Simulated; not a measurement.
## The self-interstitial Mg_i (4-fold void) in MgH2 (P4_2/mnm) at charge +1

How does the lattice of MgH2 (P4_2/mnm) respond to Mg_i (4-fold void) at charge +1, and which states lie at the filling edge? The model is a cell of 96 host atoms with 1 Mg put in.

Program: an electronic-structure code. Level of theory: plane-wave PAW DFT, PBE and PBEsol; relaxation and single points of a defect supercell at fixed charge in a uniform background. Results are calculated unless marked as measured.

**1. The starting structure**

The cell holds 97 atoms: 33 Mg and 64 H. Its edges and angles: a = 10.858 Å, b = 10.858 Å, c = 12.774 Å, α = 54.0°, β = 54.0°, γ = 72.1°. It derives from MgH2 (space group P4_2/mnm). Nearest the centre at fractional (0.438, 0.688, 0.562): Mg97 at 0.00 Å, H44 at 1.80 Å, H93 at 1.80 Å, H42 at 1.80 Å, H83 at 1.80 Å, Mg85 at 2.38 Å, Mg40 at 2.38 Å, Mg26 at 2.38 Å. The cell carries charge +1.

The host's dielectric constants go in as inputs: (3.95, 3.95, 4.00) for the electrons alone, (11.34, 11.34, 8.61) with the ions, computed on the host (DFPT, PBE).

The cell's shortest repeat is 10.9 Å.

Spin is on, and the cell's moment is fixed at 1 μB.

**2. Relaxing the atoms, PBE**

Each atom starts 0.05 Å or so off its site in a random direction: a symmetric start keeps its symmetry, and would miss off-centre moves and Jahn–Teller distortions. Forces are taken at the zone centre alone. The cell holds 1 electron fewer than the neutral one, with a uniform background that keeps it neutral on the whole. The electron count is odd, so at least one spin is unpaired; this run locks the moment at 1 μB.

qp1_M1.relax/input.yaml reads:

```yaml
crystal:
  lattice:
    - [0.0, 9.03249264, 6.02609445]
    - [9.03249264, 0.0, 6.02609445]
    - [9.03249264, 9.03249264, 0.0]
  atoms:
    - { symbol: Mg, position: [0.125, 0.125, 0.125] }
    - { symbol: Mg, position: [0.375, 0.375, 0.375] }
[... 4 atom lines left out ...]
    - { symbol: H, position: [0.22282828, 0.02717172, 0.375] }
[... 6 atom lines left out ...]
    - { symbol: Mg, position: [0.375, 0.375, 0.875] }
[... 1 atom line left out ...]
    - { symbol: Mg, position: [0.25, 0.25, 0.75] }
[... 3 atom lines left out ...]
    - { symbol: H, position: [0.47282828, 0.27717172, 0.625] }
    - { symbol: H, position: [0.0, 0.0, 0.65217172] }
    - { symbol: H, position: [0.25, 0.25, 0.90217172] }
[... 1 atom line left out ...]
    - { symbol: H, position: [0.27717172, 0.47282828, 0.625] }
[... 1 atom line left out ...]
    - { symbol: Mg, position: [0.375, 0.875, 0.375] }
    - { symbol: Mg, position: [0.0, 0.5, 0.0] }
[... 4 atom lines left out ...]
    - { symbol: H, position: [0.47282828, 0.77717172, 0.125] }
[... 1 atom line left out ...]
    - { symbol: H, position: [0.25, 0.75, 0.40217172] }
[... 2 atom lines left out ...]
    - { symbol: Mg, position: [0.125, 0.625, 0.625] }
[... 2 atom lines left out ...]
    - { symbol: Mg, position: [0.25, 0.75, 0.75] }
    - { symbol: H, position: [0.0, 0.5, 0.84782828] }
    - { symbol: H, position: [0.25, 0.75, 0.59782828] }
    - { symbol: H, position: [0.22282828, 0.52717172, 0.875] }
    - { symbol: H, position: [0.47282828, 0.77717172, 0.625] }
[... 1 atom line left out ...]
    - { symbol: H, position: [0.25, 0.75, 0.90217172] }
    - { symbol: H, position: [0.02717172, 0.72282828, 0.875] }
    - { symbol: H, position: [0.27717172, 0.97282828, 0.625] }
    - { symbol: Mg, position: [0.625, 0.125, 0.125] }
[... 3 atom lines left out ...]
    - { symbol: H, position: [0.5, 0.0, 0.34782828] }
[... 1 atom line left out ...]
    - { symbol: H, position: [0.72282828, 0.02717172, 0.375] }
[... 1 atom line left out ...]
    - { symbol: H, position: [0.5, 0.0, 0.15217172] }
[... 5 atom lines left out ...]
    - { symbol: Mg, position: [0.5, 0.0, 0.5] }
[... 2 atom lines left out ...]
    - { symbol: H, position: [0.75, 0.25, 0.59782828] }
[... 2 atom lines left out ...]
    - { symbol: H, position: [0.5, 0.0, 0.65217172] }
[... 1 atom line left out ...]
    - { symbol: H, position: [0.52717172, 0.22282828, 0.875] }
    - { symbol: H, position: [0.77717172, 0.47282828, 0.625] }
[... 1 atom line left out ...]
    - { symbol: Mg, position: [0.875, 0.875, 0.375] }
[... 1 atom line left out ...]
    - { symbol: Mg, position: [0.75, 0.75, 0.25] }
    - { symbol: H, position: [0.5, 0.5, 0.34782828] }
    - { symbol: H, position: [0.75, 0.75, 0.09782828] }
    - { symbol: H, position: [0.72282828, 0.52717172, 0.375] }
[... 2 atom lines left out ...]
    - { symbol: H, position: [0.75, 0.75, 0.40217172] }
    - { symbol: H, position: [0.52717172, 0.72282828, 0.375] }
    - { symbol: H, position: [0.77717172, 0.97282828, 0.125] }
    - { symbol: Mg, position: [0.625, 0.625, 0.625] }
[... 1 atom line left out ...]
    - { symbol: Mg, position: [0.5, 0.5, 0.5] }
[... 1 atom line left out ...]
    - { symbol: H, position: [0.5, 0.5, 0.84782828] }
    - { symbol: H, position: [0.75, 0.75, 0.59782828] }
[... 1 atom line left out ...]
    - { symbol: H, position: [0.97282828, 0.77717172, 0.625] }
    - { symbol: H, position: [0.5, 0.5, 0.65217172] }
[... 1 atom line left out ...]
    - { symbol: H, position: [0.52717172, 0.72282828, 0.875] }
[... 1 atom line left out ...]
    - { symbol: Mg, position: [0.4375, 0.6875, 0.5625] }
  host:
    repeats: [2, 2, 2]
    atoms:
      - { symbol: Mg, position: [0.25, 0.25, 0.25] }
      - { symbol: Mg, position: [0.75, 0.75, 0.75] }
      # ... 10 more atoms of the perfect host
total_charge: 1
basis:
  ecutwfc: 420
  xc_grid: 2
hamiltonian:
  xc: pbe
kpoints:
  mp_grid: { grid: [1, 1, 1] }
magnetization:
  spin_polarized: true
  initial_magnetization: 1
  spin_locking: { lock_magnetization: hard }
scf:
  occupations: { method: fixed }
  max_iter: 60
output:
  forces: true
  charged_corrections:
    epsilon: [3.95, 3.95, 4.0]
    static_epsilon: [11.34, 11.34, 8.61]
    defect_position: [0.4375, 0.6875, 0.5625]
relax:
  f_tol: 0.02
  max_steps: 80
  random_displacement: { amplitude: 0.05, seed: 230 }
checkpoint:
  write: "../qp1_M1.relax.run"
  compress: false
  write_wavefunctions: true
  write_every: 100000
```

Run with:

```console
$ dft run input.yaml --threads 4 --pin off --max-ram 6594MiB --backend cpu --events-out ev --progress --plain --runs-dir out
```

Numbers of over 12 decimals in the logs are rounded to 6 here.

The log of the run:

```text
[... repeated set-up lines and file paths are left out, and long positions are rounded to six places ...]
Engine: dft, aarch64-unknown-linux-gnu
Pseudopotentials: kind: paw
Pseudopotential: Mg, paw, valence charge 10, recommended cutoff 420 eV (normal), Mg.paw
Pseudopotential: H, paw, valence charge 1, recommended cutoff 420 eV (normal), H.paw
Functional definition: PBE
  parameter kappa = 0.804
  parameter beta = 0.066725
  exchange = pbe_x(kappa = kappa, mu = beta*pi^2/3)
  correlation = pbe_c(beta = beta)
Crystal: 97 atoms, lattice volume = 983.289 Å³
Basis set: ecut = 420 eV, 19225 PW (Γ), exchange–correlation on 150×150×180 points (8 copies of the dense FFT grid, shifted against one another)
Bands: 294, of which v1, the nominal top of the filled ones, is band 197 counted from 1 (196 counted from 0)
Symmetry: 1 space group operations
k-points: 1
Non-local potential: Mg, projectors of the file, l = 0: 3, l = 1: 2, l = 2: 1
Non-local potential: H, projectors of the file, l = 0: 2, l = 1: 1
PAW form: soft (Blöchl's): semilocal exchange-correlation on the pseudo side does not see the compensation charge
PAW one-centre angular grid: Mg, 110 points (default); XC on 64 Gauss nodes
PAW one-centre angular grid: H, 110 points (default); XC on 64 Gauss nodes
Initial density: superposition of atomic densities (chi_scale 0.1, normalization cell, long waves kept (reshape's long-wave potential 0.02 eV rms))
Starting moments: Σ|m| = 1 μB on 97 of 97 sites
Initial wavefunctions: pseudopotential atomic-orbital guess
Functional: x = pbe(κ = 0.804, μ = 0.219515), c = pbe(β = 0.066725)
SCF iter   1: F=—  HF=-64536.540984 eV  |F-HF|=—  |Δ(HF+E_count)|=         —  Δρ=4.09e-2 (↑4.03e-2 ↓4.09e-2)  dr2=5.87e1  dr2_m=1.69e-2  M=1.000 μB ∫|m|=1.014 μB  β_m=0.30  ethr=3.10e-3  ⟨swp⟩=6.0  Hψ=1648  notcnv=0  defer=184
preconditioner: auto → Resta (q_TF=auto, 2.342 Å⁻¹)  ε∞=2.4  [insulator: Δε(μ)=0.040 eV  Ē_g=11.499 eV  n_scr=208 (ndim 8)  ℏωp=13.4 eV  f_vac=0.000  ε∞_Penn≈2.4]
spin=Collinear: Resta preconditioning applied to the charge; magnetization (m = ρ↑ − ρ↓) channel mixes plain (no charge-response kernel on spin).
SCF iter   2: F=—  HF=-64525.928922 eV  |F-HF|=—  |Δ(HF+E_count)|=    1.06e1  Δρ=2.75e-2 (↑2.71e-2 ↓2.75e-2)  dr2=2.76e1  dr2_m=1.02e-2  M=1.000 μB ∫|m|=1.017 μB  β_m=0.62  ethr=3.10e-3  ⟨swp⟩=2.0  Hψ=611  notcnv=0  defer=188
SCF iter   3: F=—  HF=-64517.101196 eV  |F-HF|=—  |Δ(HF+E_count)|=    8.83e0  Δρ=2.75e-3 (↑2.75e-3 ↓2.60e-3)  dr2=1.45e-1  dr2_m=1.20e-3  M=1.000 μB ∫|m|=1.109 μB  β_m=0.73  ethr=3.10e-3  ⟨swp⟩=3.0  Hψ=544  notcnv=0  defer=191
SCF iter   4: F=—  HF=-64517.220820 eV  |F-HF|=—  |Δ(HF+E_count)|=   1.20e-1  Δρ=8.42e-4 (↑8.42e-4 ↓7.54e-4)  dr2=1.99e-2  dr2_m=3.00e-4  M=1.000 μB ∫|m|=1.136 μB  β_m=0.77  ethr=3.70e-5  ⟨swp⟩=3.0  Hψ=742  notcnv=0  defer=191
SCF iter   5: F=—  HF=-64517.236717 eV  |F-HF|=—  |Δ(HF+E_count)|=   1.59e-2  Δρ=5.61e-4 (↑5.61e-4 ↓1.92e-4)  dr2=1.39e-2  dr2_m=6.15e-4  M=1.000 μB ∫|m|=1.147 μB  β_m=0.66  ethr=5.06e-6  ⟨swp⟩=3.5  Hψ=639  notcnv=0  defer=191
SCF iter   6: F=—  HF=-64517.237198 eV  |F-HF|=—  |Δ(HF+E_count)|=   4.81e-4  Δρ=8.30e-5 (↑8.30e-5 ↓6.47e-5)  dr2=2.42e-4  dr2_m=6.89e-6  M=1.000 μB ∫|m|=1.151 μB  β_m=0.75  ethr=3.54e-6  ⟨swp⟩=3.0  Hψ=539  notcnv=0  defer=191
SCF iter   7: F=—  HF=-64517.237810 eV  |F-HF|=—  |Δ(HF+E_count)|=   6.13e-4  Δρ=7.40e-5 (↑7.40e-5 ↓2.21e-5)  dr2=1.84e-4  dr2_m=1.13e-5  M=1.000 μB ∫|m|=1.152 μB  β_m=0.88  ethr=6.16e-8  ⟨swp⟩=2.5  Hψ=816  notcnv=0  defer=191
SCF iter   8: F=—  HF=-64517.237852 eV  |F-HF|=—  |Δ(HF+E_count)|=   4.17e-5  Δρ=2.89e-5 (↑2.89e-5 ↓4.78e-6)  dr2=2.78e-5  dr2_m=1.84e-6  M=1.000 μB ∫|m|=1.153 μB  β_m=0.94  ethr=4.68e-8  ⟨swp⟩=2.0  Hψ=729  notcnv=0  defer=191
SCF iter   9: F=—  HF=-64517.237855 eV  |F-HF|=—  |Δ(HF+E_count)|=   2.99e-6  Δρ=1.11e-5 (↑1.11e-5 ↓2.06e-6)  dr2=3.93e-6  dr2_m=2.66e-7  M=1.000 μB ∫|m|=1.153 μB  β_m=0.97  ethr=2.54e-9  ⟨swp⟩=4.5  Hψ=1499  notcnv=0
SCF iter  10: F=-64517.237856 eV  HF=-64517.237856 eV  |F-HF|=1.14e-8  |Δ(HF+E_count)|=   7.33e-7  Δρ=2.72e-6 (↑2.72e-6 ↓8.88e-7)  dr2=1.88e-7  dr2_m=1.52e-8  M=1.000 μB ∫|m|=1.153 μB  ethr=1.00e-9  ⟨swp⟩=4.0  Hψ=1448  notcnv=0
SCF 1 converged in 10 iterations: F = -64517.237856 eV  dr2 = 1.88e-7
  greatest PAW one-centre occupation: 1.000 electrons in one spin orbital (limit 2), on the Mg atom at site 96 (counted from 0), in its partial waves of l = 1
relax step   1: F+E_penalty+E_count = -64517.23785575 eV  Δ(F+E_penalty+E_count) = +0.000e0 eV  max|allowed force component| = 4.215e0 eV/Å  Δτ_max = 0.0000 Å  (10 SCF iters, dr2 threshold 1.00e-5 eV, accepted)
[... the SCF cycles and remarks between the steps are left out from here to the last step ...]
relax step   2: F+E_penalty+E_count = -64520.04337749 eV  Δ(F+E_penalty+E_count) = -2.806e0 eV  max|allowed force component| = 1.709e0 eV/Å  Δτ_max = 0.1964 Å  (6 SCF iters, dr2 threshold 1.00e-4 eV, accepted)
relax step   3: F+E_penalty+E_count = -64520.89063640 eV  Δ(F+E_penalty+E_count) = -8.473e-1 eV  max|allowed force component| = 5.748e-1 eV/Å  Δτ_max = 0.2000 Å  (6 SCF iters, dr2 threshold 1.00e-4 eV, accepted)
relax step   4: F+E_penalty+E_count = -64521.06225442 eV  Δ(F+E_penalty+E_count) = -1.716e-1 eV  max|allowed force component| = 3.332e-1 eV/Å  Δτ_max = 0.2000 Å  (6 SCF iters, dr2 threshold 3.74e-5 eV, accepted)
relax step   5: F+E_penalty+E_count = -64521.15242876 eV  Δ(F+E_penalty+E_count) = -9.017e-2 eV  max|allowed force component| = 1.685e-1 eV/Å  Δτ_max = 0.2000 Å  (6 SCF iters, dr2 threshold 1.26e-5 eV, accepted)
relax step   6: F+E_penalty+E_count = -64521.17879669 eV  Δ(F+E_penalty+E_count) = -2.637e-2 eV  max|allowed force component| = 1.254e-2 eV/Å  Δτ_max = 0.1496 Å  (5 SCF iters, dr2 threshold 7.26e-6 eV, accepted)
relax step   7: F+E_penalty+E_count = -64521.17879679 eV  Δ(F+E_penalty+E_count) = -1.045e-7 eV  max|allowed force component| = 1.276e-2 eV/Å  Δτ_max = 0.0000 Å  (4 SCF iters, accepted)
SCF iter   1: F=—  HF=-64521.179576 eV  |F-HF|=—  |Δ(HF+E_count)|=         —  Δρ=4.36e-4 (↑4.34e-4 ↓4.36e-4)  dr2=5.25e-3  dr2_m=3.92e-6  M=1.000 μB ∫|m|=1.178 μB  β_m=0.30  ethr=9.10e-6  ⟨swp⟩=5.5  Hψ=960  notcnv=0  defer=191
SCF iter   2: F=—  HF=-64521.179100 eV  |F-HF|=—  |Δ(HF+E_count)|=   4.75e-4  Δρ=3.13e-4 (↑3.10e-4 ↓3.13e-4)  dr2=2.75e-3  dr2_m=2.05e-6  M=1.000 μB ∫|m|=1.178 μB  β_m=0.65  ethr=1.34e-6  ⟨swp⟩=1.0  Hψ=604  notcnv=0  defer=191
SCF iter   3: F=—  HF=-64521.178652 eV  |F-HF|=—  |Δ(HF+E_count)|=   4.48e-4  Δρ=1.87e-5 (↑1.87e-5 ↓1.87e-5)  dr2=1.16e-5  dr2_m=2.39e-8  M=1.000 μB ∫|m|=1.178 μB  β_m=0.82  ethr=7.00e-7  ⟨swp⟩=2.0  Hψ=718  notcnv=0  defer=190
SCF iter   4: F=—  HF=-64521.179006 eV  |F-HF|=—  |Δ(HF+E_count)|=   3.54e-4  Δρ=4.45e-6 (↑4.30e-6 ↓4.45e-6)  dr2=7.57e-7  dr2_m=2.19e-9  M=1.000 μB ∫|m|=1.178 μB  β_m=0.91  ethr=2.96e-9  ⟨swp⟩=2.0  Hψ=530  notcnv=0  defer=187
SCF iter   5: F=-64521.179007 eV  HF=-64521.179007 eV  |F-HF|=2.27e-8  |Δ(HF+E_count)|=   5.48e-7  Δρ=8.21e-7 (↑8.21e-7 ↓7.96e-7)  dr2=2.30e-8  dr2_m=1.64e-10  M=1.000 μB ∫|m|=1.178 μB  ethr=2.54e-11  ⟨swp⟩=4.0  Hψ=1461  notcnv=0
SCF 8 converged in 5 iterations: F = -64521.179007 eV  dr2 = 2.30e-8
relax step   8: F+E_penalty+E_count = -64521.17900668 eV  Δ(F+E_penalty+E_count) = -2.099e-4 eV  max|allowed force component| = 1.521e-2 eV/Å  Δτ_max = 0.0275 Å  (5 SCF iters, accepted)
NSCF: frozen V_eff on 1 k-points
the band table was solved once a step of the walk had ended and its energy, with any forces and stress, was formed, with the checks that follow a solve (2637 applications of the Hamiltonian). They found nothing against the state; [...]
SCF converged after 5 iterations
Magnetization: 1.0000 μB (197.0000 up, 196.0000 down)
Absolute magnetization: 1.1783 μB (∫|ρ↑−ρ↓|, with the PAW one-centre terms)
Spin contamination: 0.0010 ħ² per cell (⟨S²⟩ above its minimum at these occupations)
Per-site moments (μB) at R_I (Å): [(0.00745243, 0.795844), (0.0060561, 0.788538), (0.000557668, 0.798747), [... 94 left out ...]
Free energy (F): -64521.179007 eV
Harris-Foulkes:  -64521.179007 eV  (|F-HF|=2.27e-8)
Internal energy: -64521.179007 eV  (E = F + TS)
E sigma→0 (E₀):  -64521.179007 eV
Fermi energy:    5.678405 (↑ 5.678405, ↓ 1.889535) eV
--- Per-component energies (eV) ---
  E_band       = -12324.655934
  E_kinetic    = 3399.228224
  E_local      = -56708.295609  (includes V_loc(G=0)·N_el)
  E_nonlocal   = 3232.785535
  E_hartree    = 20351.586798
  E_xc         = -1544.989850
  E_vxc        = -1994.182555  (∫ρ·V_xc dr)
  E_paw        = -9678.020714  (= ΣΔE_a)
  E_vpaw       = -957.283692  (= ΣTr[D̂ρ^β])
  E_aug_tail   = -0.082139  (compensation charges beyond the density's cutoff)
  E_ewald      = -23573.391250
  E_smearing   = -0.000000  (= −TS)
  E_closure    = -0.000000  (closes the sum)
  E_deformation_potential = 10.196650  (in the stress; not in F)
  Σ components = -64521.179007   (vs F -64521.179007, Δ=0.00e0)
--- Forces (eV/Å), atoms counted from 1 ---
  atom   1  Mg    -0.00865580    -0.00226321     0.00112890
  atom   2  Mg    -0.00110408     0.00097678     0.00180563
  [... 23 atoms left out ...]
  atom  26  Mg     0.00029142     0.01412646    -0.00100718
  [... 13 atoms left out ...]
  atom  40  Mg    -0.00114335     0.00208656    -0.00467609
  [... 1 atom left out ...]
  atom  42  H      0.01521278    -0.00256437     0.00415802
  atom  43  H      0.00161417    -0.00068522     0.00097475
  atom  44  H      0.00207729    -0.00600731    -0.00184338
  [... 38 atoms left out ...]
  atom  83  H     -0.00007691     0.00545879     0.00048546
  [... 1 atom left out ...]
  atom  85  Mg    -0.00309855    -0.01247935    -0.00004906
  [... 1 atom left out ...]
  atom  87  Mg     0.00156501    -0.00238371    -0.00205596
  [... 5 atoms left out ...]
  atom  93  H     -0.01206656    -0.00005287     0.00113605
  [... 3 atoms left out ...]
  atom  97  Mg    -0.00162804     0.00486838    -0.00051331
  max |Σ_I F_I| component: 2.52e-5 eV/Å
--- Charged-cell corrections in eV (Makov–Payne, q = +1.000 e, ε = [11.340, 11.340, 8.610]) ---
  F (periodic)     = -64521.179007  (uncorrected; the corrections below are reported, never added to it)
  E_corr1          = +0.202141  (monopole, q²α_M/2ε̄L, of the cell on which ε is isotropic)
  F Makov-Payne    = -64520.976866  (F + E_corr1; no measured alignment; for a localised charge, not one spread in a band: unchecked)
  no potential alignment in this run, which stands beside a crystal: run the host's input off dft write-host-input, and read the two finished runs by dft place-levels (neither reads a slab, a wire or a sheet, whose cell leaves a vacuum)
--- Band table (eV) ---
  k-point 0 ↑: bands = ["-71.8232", "-71.8202", "-71.7412", "-71.7403", [... 286 left out ...] "12.9202", "12.9771", "13.0006", "13.0133"]
  k-point 0 ↓: bands = ["-71.8114", "-71.8087", "-71.7396", "-71.7387", [... 286 left out ...] "12.9520", "13.0284", "13.0379", "13.0542"]
--- Relaxed structure (8 steps of the walk, 8 accepted, 0 SCFs on fresh bases) ---
  F+E_penalty+E_count = -64521.17900668 eV   max|allowed force component| = 1.521e-2 eV/Å
  atoms:
    - { symbol: Mg, position: [0.122417, 0.125998, 0.127209] }
    - { symbol: Mg, position: [0.371175, 0.375608, 0.372971] }
    [... 23 atoms left out ...]
    - { symbol: Mg, position: [0.353528, 0.894886, 0.339590] }
    [... 13 atoms left out ...]
    - { symbol: Mg, position: [0.230905, 0.757464, 0.767243] }
    [... 1 atom left out ...]
    - { symbol: H, position: [0.276792, 0.752821, 0.583741] }
    - { symbol: H, position: [0.222953, 0.533119, 0.870064] }
    - { symbol: H, position: [0.471309, 0.776917, 0.642566] }
    [... 38 atoms left out ...]
    - { symbol: H, position: [0.527010, 0.721108, 0.359033] }
    [... 1 atom left out ...]
    - { symbol: Mg, position: [0.645010, 0.603383, 0.661445] }
    [... 1 atom left out ...]
    - { symbol: Mg, position: [0.507653, 0.480600, 0.494451] }
    [... 5 atoms left out ...]
    - { symbol: H, position: [0.503170, 0.526718, 0.636400] }
    [... 3 atoms left out ...]
    - { symbol: Mg, position: [0.498935, 0.749032, 0.500861] }
```

The job ended after 70 s (4 threads of Arm Neoverse V2, shared host; peak memory 1.9 GiB).

The steps of the relaxation:

| step | energy less that of the first step (eV) | largest force component (eV/Å) |
| --- | --- | --- |
| 1 | 0.0000 | 4.2153 |
| 2 | -2.8055 | 1.7087 |
| 3 | -3.6528 | 0.5748 |
| 4 | -3.8244 | 0.3332 |
| 5 | -3.9146 | 0.1685 |
| 6 | -3.9409 | 0.0125 |
| 7 | -3.9409 | 0.0128 |
| 8 | -3.9412 | 0.0152 |

The atoms that moved most (Å, from the sites as typed, ahead of the random displacement, the mean shift of all atoms taken out):

| atom | dx | dy | dz | length |
| --- | --- | --- | --- | --- |
| Mg97 | 0.000 | -0.002 | 0.744 | 0.744 |
| Mg26 | -0.139 | -0.514 | -0.006 | 0.533 |
| Mg85 | 0.135 | 0.509 | -0.007 | 0.527 |
| H82 | 0.096 | -0.113 | -0.206 | 0.254 |
| H53 | -0.096 | 0.114 | -0.204 | 0.253 |
| H93 | 0.100 | -0.114 | 0.183 | 0.238 |
| H42 | -0.101 | 0.114 | 0.182 | 0.237 |
| Mg87 | -0.224 | 0.018 | -0.068 | 0.235 |

The largest force component ends at 0.0152 eV/Å, within the tolerance of 0.02 eV/Å. The energy fell by 3.94 eV, counted from the randomly displaced start.

Neighbours of Mg97 at the end:

| atom | distance (Å) |
| --- | --- |
| H83 | 1.846 |
| H44 | 1.846 |
| H53 | 1.981 |
| H42 | 1.982 |
| H82 | 1.983 |
| H93 | 1.984 |
| Mg85 | 2.773 |
| Mg26 | 2.774 |

(Continued in part 2 of 3.)

[Logs are printed without paths, hosts, clocks, repeated set-up lines and the standing remarks that a program may print on its own settings, such as how far it seeks lower states.]

[Hosts, paths, dates, database ids (printed as entryN), source tags and the programs' standing remarks are cut or masked in the printed files.]

[A defect's name tells the site on which it was built; relaxed atoms can leave that site.]

[For some hosts the program warned that the k-mesh of the response run may be too coarse for force constants and the static dielectric constant; such warnings are not shown here.]
